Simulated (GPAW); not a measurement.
Entries from a set of simulations; values are calculated unless marked as measured.

## Quasiparticle gap of MgO (P6_3mc) in GPAW

The structure is hexagonal, space group P6_3mc (No. 186). The conventional cell has a = 3.308 Å, b = 3.308 Å, c = 4.983 Å, α = 90.00°, β = 90.00°, γ = 120.00°. Mg has 4 O at 1.97 to 1.99 Å nearest. Nearest to O lie 4 Mg at 1.97 to 1.99 Å. Farther neighbours and most contacts between anions are not listed.

| Property | Result |
| --- | --- |
| method | DFT, LDA, plane waves, PAW (and 1 further level or step) |
| program | GPAW 26.7.0 |
| settings of one run | cutoff 600 eV, GPAW PAW setups 1.2.1 data release, 3×3×4 k-mesh, nbands 66 |
| cost | 4 runs, 47 s in all on 4 MPI ranks of Arm Neoverse V1, shared host (the runs of this entry) |
| notes | The cell and positions are those that the Materials Project relaxed with its own functionals (PBE, PBE+U or r2SCAN), kept fixed. This is not the form that MgO usually takes at ambient conditions. Bands and cutoff are finite, so the gap is not at the basis limit. The miss can reach some tenths of an eV and take either sign; the mesh is an error of its own. The 3×3×4 mesh is coarse for this cell, which bears on the long-range parts of exchange and screening. |
| LDA gap | 3.37 eV, direct |
| G0W0 gap on the mesh | 5.31 eV |
| GW settings | 3×3×4 mesh, 56 bands, screening to 65 eV, Godby-Needs plasmon pole |
| known limits | not at the basis limit; coarse k mesh |

G0W0 moves the gap on the mesh from 3.37 eV to 5.31 eV (+1.94 eV), with Z of 0.79 and 0.85 at the edges. Only 1 of the mesh's irreducible points was corrected, so a valley elsewhere could overtake.

[Runs of the session that timed out or met a known fault of the program may be left out.]

[Hosts, paths, dates, database ids (printed as entryN), source tags and the programs' standing remarks are cut or masked in the printed files.]
